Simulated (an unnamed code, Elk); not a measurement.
# WSO (model structure) sheet: optical absorption

A sheet has no bulk dielectric constant, so the results for WSO (model structure) are given per area. The cell was made here by substitution or stacking, whether or not such a phase is known. The cell is first relaxed with the unnamed code.

Method: DFT, PBE, all-electron APW+lo, Dirac cores, scalar-relativistic bands, independent-particle optical response without local fields, in Elk 11.2.3 (patched build).

## (1) Set-up

The cell holds 3 atoms: 1 W, 1 S and 1 O. Its edges and angles: a = 2.860 Å, b = 2.860 Å, c = 29.470 Å, α = 90.0°, β = 90.0°, γ = 60.0°. The S of the upper face replaced by O in a single layer of WS2. Vacuum lies along c. The height across the vacuum is the one that the program set for its solve, not the one typed.

## (2) Relaxation

The structure was built or cut out here, so it is relaxed before any spectrum is computed.

This step: DFT, PBE, plane-wave PAW, default files, scalar-relativistic, relaxation (unnamed code).

Input file input.yaml:

```yaml
crystal:
  lattice:
    - [2.8600274251, 0.0, 0.0]
    - [1.4300137125, 2.4768564056, 0.0]
    - [0.0, 0.0, 19.130357]
  atoms:
    - { symbol: W, position: [0.3333333333, 0.3333333333, 0.49911008] }
    - { symbol: S, position: [0.0, 0.0, 0.4259033] }
    - { symbol: O, position: [0.0, 0.0, 0.5740967] }
  periodic: [true, true, false]
kpoints:
  mp_grid: { grid: [9, 9, 1] }
scf:
  occupations: { method: fermi_dirac, width: 0.05 }
hamiltonian:
  xc: pbe
output:
  forces: true
  stress: true
relax:
  f_tol: 0.02
  max_steps: 50
  cell: {}
```

Launch:

```sh
$ dft run input.yaml --threads 4 --pin off --max-ram 8192MiB --backend cpu --events-out ev --progress --plain --runs-dir out
```

Numbers of over 12 decimals in the logs are rounded to 6 here.

The program printed:

```text
Warning: crystal.periodic: the lattice vector that does not repeat stood 0.000° off the slab's normal, 19.130 Å along it as the deck builds it. The run solves the slab on a vector along the normal, 29.470 Å long, with every atom where it was (on the deck's vector they left 16.30 Å outside them, and the widest stretch free of ions among them is 1.43 Å). A fractional position that the run reports is one of the run's ce [...]
crystal.periodic: the lattice vector that does not repeat stood 0.000° off the slab's normal, 19.130 Å along it as the deck builds it. The run solves the slab on a vector along the normal, 29.470 Å long, with every atom where it was (on the deck's vector they left 16.30 Å outside them, and the widest stretch free of ions among them is 1.43 Å). A fractional position that the run reports is one of the run's cell, which [...]
Engine: dft, aarch64-unknown-linux-gnu
Pseudopotentials: kind: paw
Pseudopotential: W, paw, valence charge 14, recommended cutoff 420 eV (normal), W.paw
Pseudopotential: S, paw, valence charge 6, recommended cutoff 420 eV (normal), S.paw
Pseudopotential: O, paw, valence charge 6, recommended cutoff 420 eV (normal), O.paw
Functional definition: PBE
  parameter kappa = 0.804
  parameter beta = 0.066725
  exchange = pbe_x(kappa = kappa, mu = beta*pi^2/3)
  correlation = pbe_c(beta = beta)
Crystal: 3 atoms, lattice volume = 208.762 Å³
Basis set: ecut = 420 eV, 4083 PW (Γ), exchange–correlation on 40×40×400 points (8 copies of the dense FFT grid, shifted against one another)
Bands: 17, of which v1, the nominal top of the filled ones, is band 13 counted from 1 (12 counted from 0)
Symmetry: 6 space group operations
Space group: P3m1 (ITA 156), of the structure as read, at distance tolerance 5.9e-5 Å
k-points: 12 of 81 (time reversal used)
Non-local potential: W, projectors of the file, l = 0: 3, l = 1: 2, l = 2: 2, l = 3: 1
Non-local potential: S, projectors of the file, l = 0: 2, l = 1: 2, l = 2: 2
Non-local potential: O, projectors of the file, l = 0: 2, l = 1: 2, l = 2: 1
PAW form: soft (Blöchl's): semilocal exchange-correlation on the pseudo side does not see the compensation charge
PAW one-centre angular grid: W, 590 points (default); XC on 64 Gauss nodes
PAW one-centre angular grid: S, 110 points (default); XC on 64 Gauss nodes
PAW one-centre angular grid: O, 110 points (default); XC on 64 Gauss nodes
Initial density: superposition of atomic densities (neutral atoms: chi_scale 0, normalization atom), corrected by the library's trained network
Initial wavefunctions: pseudopotential atomic-orbital guess
Functional: x = pbe(κ = 0.804, μ = 0.219515), c = pbe(β = 0.066725)
SCF iter   1: F=—  HF=-11853.947393 eV  |F-HF|=—  |Δ(HF+E_count)|=         —  Δρ=1.30e-2  dr2=1.71e0  ethr=1.77e-3  ⟨swp⟩=15.5  Hψ=2241  notcnv=0
preconditioner: auto → Resta (q_TF=auto, 1.928 Å⁻¹)  ε∞=2.1  [insulator: Δε(μ)=2.135 eV  Ē_g=10.376 eV  σ=0.050 eV  W_gap=1.00  n_scr=18 (ndim 8)  ℏωp=10.9 eV  f_vac=0.788  D(μ)=0.00/eV (n_scr^D=0)  ε∞_Penn≈2.1  vacuum switching on, ρ_ref=7.8e-3 e/Å³]
SCF iter   2: F=—  HF=-11854.437293 eV  |F-HF|=—  |Δ(HF+E_count)|=   4.90e-1  Δρ=2.93e-2  dr2=6.09e0  ethr=1.77e-3  ⟨swp⟩=6.2  Hψ=747  notcnv=0  recentre
SCF iter   3: F=—  HF=-11853.800581 eV  |F-HF|=—  |Δ(HF+E_count)|=   6.37e-1  Δρ=3.15e-3  dr2=1.22e-2  ethr=1.77e-3  ⟨swp⟩=5.3  Hψ=620  notcnv=0
SCF iter   4: F=—  HF=-11853.808595 eV  |F-HF|=—  |Δ(HF+E_count)|=   8.01e-3  Δρ=3.23e-3  dr2=5.42e-2  ethr=4.70e-5  ⟨swp⟩=4.2  Hψ=747  notcnv=0
SCF iter   5: F=—  HF=-11853.803110 eV  |F-HF|=—  |Δ(HF+E_count)|=   5.49e-3  Δρ=6.85e-4  dr2=6.30e-3  ethr=4.70e-5  ⟨swp⟩=3.2  Hψ=402  notcnv=0
SCF iter   6: F=—  HF=-11853.802703 eV  |F-HF|=—  |Δ(HF+E_count)|=   4.06e-4  Δρ=2.98e-4  dr2=4.31e-4  ethr=2.42e-5  ⟨swp⟩=2.5  Hψ=308  notcnv=0
SCF iter   7: F=—  HF=-11853.802675 eV  |F-HF|=—  |Δ(HF+E_count)|=   2.79e-5  Δρ=8.81e-5  dr2=3.59e-5  ethr=1.66e-6  ⟨swp⟩=3.7  Hψ=459  notcnv=0
SCF iter   8: F=—  HF=-11853.802605 eV  |F-HF|=—  |Δ(HF+E_count)|=   7.01e-5  Δρ=1.14e-5  dr2=3.79e-7  ethr=1.38e-7  ⟨swp⟩=4.0  Hψ=484  notcnv=0
SCF iter   9: F=-11853.802605 eV  HF=-11853.802605 eV  |F-HF|=9.77e-9  |Δ(HF+E_count)|=   1.14e-7  Δρ=4.23e-6  dr2=5.45e-8  ethr=3.85e-10  ⟨swp⟩=9.3  Hψ=1274  notcnv=0
SCF 1 converged in 9 iterations: F = -11853.802605 eV  dr2 = 5.45e-8
  greatest PAW one-centre occupation: 0.999 electrons in one spin orbital (limit 2), on the W atom at site 0 (counted from 0), in its partial waves of l = 0
relax step   1: F+E_penalty+E_count = -11853.80260520 eV  Δ(F+E_penalty+E_count) = +0.000e0 eV  max|allowed force component| = 1.238e1 eV/Å  Δτ_max = 0.0000 Å  P = +24.342 N/m  Ω = 208.762 Å³  fix = [c, alpha, beta]  reactions: c +0.000 N/m  (9 SCF iters, dr2 threshold 1.00e-7 eV, accepted)
Crystal: 3 atoms, lattice volume = 229.689 Å³
Basis set: ecut = 420 eV, 4359 PW (Γ), exchange–correlation on 40×40×400 points (8 copies of the dense FFT grid, shifted against one another)
Initial density: handed on by an earlier stage of this run
Initial wavefunctions: those handed on with the density
iter 1 solved again at ethr=2.28e-3 eV; its pass at ethr=3.10e-3 eV (dr2=5.93e-1 eV) is discarded
SCF iter   1: F=—  HF=-11855.757233 eV  |F-HF|=—  |Δ(HF+E_count)|=         —  Δρ=1.77e-2  dr2=5.93e-1  ethr=2.28e-3  ⟨swp⟩=1.0  Hψ=2319  notcnv=0
preconditioner: auto → none  [insulator: Δε(μ)=1.455 eV  Ē_g=10.344 eV  σ=0.050 eV  W_gap=1.00  n_scr=16 (ndim 8)  ℏωp=10.4 eV  f_vac=0.789  D(μ)=0.00/eV (n_scr^D=0)  ε∞_Penn≈2.0]
SCF iter   2: F=—  HF=-11855.720180 eV  |F-HF|=—  |Δ(HF+E_count)|=   3.71e-2  Δρ=1.23e-2  dr2=7.76e-1  ethr=2.28e-3  ⟨swp⟩=4.0  Hψ=515  notcnv=0
SCF iter   3: F=—  HF=-11855.650765 eV  |F-HF|=—  |Δ(HF+E_count)|=   6.94e-2  Δρ=5.57e-3  dr2=4.71e-1  ethr=2.28e-3  ⟨swp⟩=4.0  Hψ=501  notcnv=0
SCF iter   4: F=—  HF=-11855.609746 eV  |F-HF|=—  |Δ(HF+E_count)|=   4.10e-2  Δρ=3.90e-3  dr2=3.26e-2  ethr=1.81e-3  ⟨swp⟩=3.0  Hψ=342  notcnv=0
SCF iter   5: F=—  HF=-11855.606160 eV  |F-HF|=—  |Δ(HF+E_count)|=   3.59e-3  Δρ=2.13e-3  dr2=5.32e-3  ethr=1.26e-4  ⟨swp⟩=3.1  Hψ=469  notcnv=0
SCF iter   6: F=—  HF=-11855.606946 eV  |F-HF|=—  |Δ(HF+E_count)|=   7.86e-4  Δρ=5.65e-4  dr2=3.28e-4  ethr=2.05e-5  ⟨swp⟩=3.6  Hψ=452  notcnv=0
SCF iter   7: F=—  HF=-11855.607015 eV  |F-HF|=—  |Δ(HF+E_count)|=   6.92e-5  Δρ=1.53e-4  dr2=2.34e-5  ethr=1.26e-6  ⟨swp⟩=3.4  Hψ=399  notcnv=0
SCF iter   8: F=—  HF=-11855.607038 eV  |F-HF|=—  |Δ(HF+E_count)|=   2.29e-5  Δρ=3.13e-5  dr2=1.40e-6  ethr=8.99e-8  ⟨swp⟩=3.2  Hψ=449  notcnv=0
[...]
Crystal: 3 atoms, lattice volume = 229.824 Å³
iter 1 solved again at ethr=1.07e-4 eV; its pass at ethr=3.10e-3 eV (dr2=2.78e-2 eV) is discarded
SCF iter   1: F=—  HF=-11855.671590 eV  |F-HF|=—  |Δ(HF+E_count)|=         —  Δρ=3.73e-3  dr2=2.66e-2  ethr=1.07e-4  ⟨swp⟩=3.3  Hψ=1926  notcnv=0
preconditioner: auto → none  [insulator: Δε(μ)=1.598 eV  Ē_g=10.066 eV  σ=0.050 eV  W_gap=1.00  n_scr=16 (ndim 8)  ℏωp=10.4 eV  f_vac=0.788  D(μ)=0.00/eV (n_scr^D=0)  ε∞_Penn≈2.1]
SCF iter   2: F=—  HF=-11855.662467 eV  |F-HF|=—  |Δ(HF+E_count)|=   9.12e-3  Δρ=1.03e-3  dr2=2.09e-3  ethr=1.02e-4  ⟨swp⟩=2.7  Hψ=395  notcnv=0
SCF iter   3: F=—  HF=-11855.663391 eV  |F-HF|=—  |Δ(HF+E_count)|=   9.24e-4  Δρ=1.04e-3  dr2=1.22e-2  ethr=8.04e-6  ⟨swp⟩=4.1  Hψ=533  notcnv=0
SCF iter   4: F=—  HF=-11855.662312 eV  |F-HF|=—  |Δ(HF+E_count)|=   1.08e-3  Δρ=4.31e-4  dr2=1.09e-3  ethr=8.04e-6  ⟨swp⟩=3.2  Hψ=400  notcnv=0
SCF iter   5: F=—  HF=-11855.662247 eV  |F-HF|=—  |Δ(HF+E_count)|=   6.53e-5  Δρ=1.99e-4  dr2=8.19e-5  ethr=4.21e-6  ⟨swp⟩=2.5  Hψ=288  notcnv=0
SCF iter   6: F=—  HF=-11855.662225 eV  |F-HF|=—  |Δ(HF+E_count)|=   2.19e-5  Δρ=6.56e-5  dr2=7.63e-6  ethr=3.15e-7  ⟨swp⟩=3.4  Hψ=396  notcnv=0
SCF iter   7: F=—  HF=-11855.662225 eV  |F-HF|=—  |Δ(HF+E_count)|=   3.59e-7  Δρ=2.51e-5  dr2=5.95e-7  ethr=2.94e-8  ⟨swp⟩=3.2  Hψ=449  notcnv=0
SCF iter   8: F=-11855.662225 eV  HF=-11855.662225 eV  |F-HF|=6.22e-8  |Δ(HF+E_count)|=   1.61e-7  Δρ=5.69e-6  dr2=9.67e-8  ethr=1.15e-9  ⟨swp⟩=8.2  Hψ=1065  notcnv=0
SCF 3 converged in 8 iterations: F = -11855.662225 eV  dr2 = 9.67e-8
relax step   3: F+E_penalty+E_count = -11855.66222515 eV  Δ(F+E_penalty+E_count) = -5.519e-2 eV  max|allowed force component| = 2.700e-2 eV/Å  Δτ_max = 0.0464 Å  P = +0.008 N/m  Ω = 229.824 Å³  energy of the carried Pulay correction = -8.491e-3 eV  fix = [c, alpha, beta]  reactions: c +0.000 N/m  (8 SCF iters, dr2 threshold 3.00e-7 eV, accepted)
[...]
relax step   4: F+E_penalty+E_count = -11855.66218667 eV  Δ(F+E_penalty+E_count) = +3.848e-5 eV  max|allowed force component| = 9.204e-4 eV/Å  Δτ_max = 0.0014 Å  P = -0.039 N/m  Ω = 229.984 Å³  energy of the carried Pulay correction = -8.552e-3 eV  fix = [c, alpha, beta]  reactions: c -0.000 N/m  (6 SCF iters, dr2 threshold 4.56e-8 eV, accepted)
[...]
relax step   5: F+E_penalty+E_count = -11855.67702193 eV  Δ(F+E_penalty+E_count) = -1.484e-2 eV  max|allowed force component| = 3.217e-3 eV/Å  Δτ_max = 0.0000 Å  P = +0.291 N/m  Ω = 229.984 Å³  fix = [c, alpha, beta]  reactions: c +0.000 N/m  stress off target by 2.91e-1 N/m on what of the cell is left free  SCF on the basis re-selected at this cell (its energy is not comparable with the rows above)  (10 SCF iters)
[...]
relax step   6: F+E_penalty+E_count = -11855.67701639 eV  Δ(F+E_penalty+E_count) = +5.536e-6 eV  max|allowed force component| = 1.250e-2 eV/Å  Δτ_max = 0.0013 Å  P = +0.070 N/m  Ω = 230.413 Å³  energy of the carried Pulay correction = -1.578e-4 eV  fix = [c, alpha, beta]  reactions: c +0.000 N/m  (6 SCF iters, dr2 threshold 1.28e-7 eV, accepted)
[...]
relax step   7: F+E_penalty+E_count = -11855.67698304 eV  Δ(F+E_penalty+E_count) = +3.336e-5 eV  max|allowed force component| = 6.757e-3 eV/Å  Δτ_max = 0.0004 Å  P = -0.013 N/m  Ω = 230.527 Å³  energy of the carried Pulay correction = -2.000e-4 eV  fix = [c, alpha, beta]  reactions: c -0.000 N/m  (6 SCF iters, dr2 threshold 7.34e-9 eV, accepted)
iter 1 solved again at ethr=2.88e-7 eV; its pass at ethr=3.10e-3 eV (dr2=7.48e-5 eV) is discarded
SCF iter   1: F=—  HF=-11855.677118 eV  |F-HF|=—  |Δ(HF+E_count)|=         —  Δρ=1.63e-5  dr2=3.17e-8  ethr=2.88e-7  ⟨swp⟩=6.8  Hψ=3198  notcnv=0
eigensolver tolerance schedule: the retry pair's looser diagonalisation over-reported the residual by 2354.23 of it (diagonalisation noise at 0.28 of the residual, at the tolerance the schedule requests for it); recorded, not acted on — ethr = c·dr2/N_el stays at c = 1.0e-1
SCF iter   2: F=—  HF=-11855.677174 eV  |F-HF|=—  |Δ(HF+E_count)|=   5.59e-5  Δρ=8.06e-6  dr2=2.02e-8  ethr=1.22e-10  ⟨swp⟩=6.4  Hψ=801  notcnv=0
SCF iter   3: F=—  HF=-11855.677214 eV  |F-HF|=—  |Δ(HF+E_count)|=   4.00e-5  Δρ=5.21e-6  dr2=1.18e-7  ethr=7.78e-11  ⟨swp⟩=4.5  Hψ=508  notcnv=0  recentre
SCF iter   4: F=—  HF=-11855.677228 eV  |F-HF|=—  |Δ(HF+E_count)|=   1.40e-5  Δρ=1.93e-6  dr2=3.48e-8  ethr=7.78e-11  ⟨swp⟩=3.3  Hψ=362  notcnv=0
SCF iter   5: F=—  HF=-11855.677231 eV  |F-HF|=—  |Δ(HF+E_count)|=   2.96e-6  Δρ=8.00e-7  dr2=3.57e-10  ethr=7.78e-11  ⟨swp⟩=3.0  Hψ=304  notcnv=0
SCF iter   6: F=—  HF=-11855.677232 eV  |F-HF|=—  |Δ(HF+E_count)|=   1.11e-6  Δρ=3.94e-7  dr2=4.17e-11  ethr=1.37e-12  ⟨swp⟩=4.4  Hψ=568  notcnv=0
SCF iter   7: F=-11855.677233 eV  HF=-11855.677233 eV  |F-HF|=4.53e-8  |Δ(HF+E_count)|=   7.77e-7  Δρ=1.07e-7  dr2=1.77e-11  ethr=1.00e-12  ⟨swp⟩=12.3  Hψ=1533  notcnv=0
SCF 8 converged in 7 iterations: F = -11855.677233 eV  dr2 = 1.77e-11
relax step   8: F+E_penalty+E_count = -11855.67723295 eV  Δ(F+E_penalty+E_count) = -2.499e-4 eV  max|allowed force component| = 6.758e-3 eV/Å  Δτ_max = 0.0000 Å  P = -0.011 N/m  Ω = 230.527 Å³  fix = [c, alpha, beta]  reactions: c -0.000 N/m  stress off target by 1.08e-2 N/m on what of the cell is left free  SCF on the basis re-selected at this cell (its energy is not comparable with the rows above)  (7 SCF iters)
basis re-selected at this cell: Δ(F+E_penalty+E_count) = -2.499e-4 eV, ΔP = +0.002 N/m vs the last step (what re-selecting the basis moved, of the pressure what is left beyond the Pulay correction that the steps carried, after the strain that the cell walked since its last selection, with what the two solves' SCF thresholds leave and, on support functions, any second-order correction that the steps lacked; it is no m [...]
SCF converged after 7 iterations
Free energy (F): -11855.677233 eV
Harris-Foulkes:  -11855.677233 eV  (|F-HF|=4.53e-8)
Internal energy: -11855.677233 eV  (E = F + TS)
E sigma→0 (E₀):  -11855.677233 eV
Entropy (-TS):   -0.000000 eV (-0.000 meV/atom)
Fermi energy:    -4.855362 eV
--- Per-component energies (eV) ---
  E_band       = -655.997791
  E_kinetic    = 732.618154
  E_local      = -49182.648500  (includes V_loc(G=0)·N_el)
  E_nonlocal   = 76.055446
  E_hartree    = 24151.807855
  E_xc         = -438.070396
  E_vxc        = -420.683555  (∫ρ·V_xc dr)
  E_paw        = -9320.189971  (= ΣΔE_a)
  E_vpaw       = -164.957266  (= ΣTr[D̂ρ^β])
  E_aug_tail   = 0.002362  (compensation charges beyond the density's cutoff)
  E_ewald      = 22124.747817
  E_smearing   = -0.000000  (= −TS)
  E_closure    = 0.000000  (closes the sum)
  Σ components = -11855.677233   (vs F -11855.677233, Δ=0.00e0)
--- Forces (eV/Å), atoms counted from 1 ---
  atom   1  W      0.00000000    -0.00000000    -0.00587548
  atom   2  S      0.00000000     0.00000000     0.00675766
  atom   3  O      0.00000000    -0.00000000    -0.00088275
  max |Σ_I F_I| component: 5.71e-7 eV/Å
--- 2D stress c σ (N/m, compression-positive) ---
       -0.010830      -0.000000       0.000000
       -0.000000      -0.010830       0.000000
        0.000000       0.000000      -0.000000
  P = ½ c Tr σ = -0.0108 N/m
--- Relaxed structure (6 steps of the walk, 6 accepted, 2 SCFs on fresh bases) ---
  F+E_penalty+E_count = -11855.67723295 eV   max|allowed force component| = 6.758e-3 eV/Å   (the final SCF, on the basis selected at the relaxed cell)
  cell:  # Å, volume = 230.5266 Å³
    - [3.005420, 3.0334987757395523e-11, 0]
    - [1.502710, 2.602770, 0]
    - [0, 0, 29.469985]
  atoms:
    - { symbol: W, position: [0.333333, 0.333333, 0.329690] }
    - { symbol: S, position: [-3.383335828935309e-17, 1.130782710290298e-17, 0.274208] }
    - { symbol: O, position: [-3.5367278210142675e-17, 1.1307827102902972e-17, 0.369246] }
```

The job ended after 10 s (4 threads of Arm Neoverse V2, shared host; peak memory 0.47 GiB; 36 s of CPU time).

With the open boundary the program solves in a cell lengthened to 29.5 Å along the normal; volumes below are of that cell.

Relaxation path:

```tsv
step	energy less that of the first step (eV)	largest force component (eV/Å)	volume (Å³)
1	0.0000	12.3849	208.76
2	-1.8044	1.5551	229.69
3	-1.8596	0.0270	229.82
4	-1.8596	0.0009	229.98
5*	-1.8744	0.0032	229.98
6	-1.8744	0.0125	230.41
7	-1.8744	0.0068	230.53
8*	-1.8746	0.0068	230.53
```

Relaxation steps marked * repeat the geometry before them on a plane-wave basis chosen anew for their cell, so energy and pressure can jump there.

Forces are held to the 6 operations that the run works with; a distortion that breaks them can't arise in this run.

```tsv
cell as run	before	after	change
a (Å)	2.860	3.005	+5.1 %
b (Å)	2.860	3.005	+5.1 %
```

The atoms that moved most (Å, along periodic axes as changes of fractional coordinates times the final cell, across vacuum about the mean position):

```tsv
atom	dx	dy	dz	length
W1	0.000	0.000	0.168	0.168
O3	0.000	0.000	-0.101	0.101
S2	0.000	0.000	-0.067	0.067
```

Final coordinates:

```xyz
3
Lattice="3.0054 0.0000 0.0000 1.5027 2.6028 0.0000 0.0000 0.0000 29.4700" Properties=species:S:1:pos:R:3
W     1.5027    0.8676    9.7160
S     0.0000    0.0000    8.0809
O     0.0000    0.0000   10.8817
```

The relaxation ends with a largest force component of 0.0068 eV/Å.

(Part 1 of 2 ends here.)

[Machine, clock and banner lines and Python warnings are left out of the logs.]

[Logs are printed without paths, hosts, clocks, repeated set-up lines and the standing remarks that a program may print on its own settings, such as how far it seeks lower states.]

[Hosts, paths, dates, database ids (printed as entryN), source tags and the programs' standing remarks are cut or masked in the printed files.]
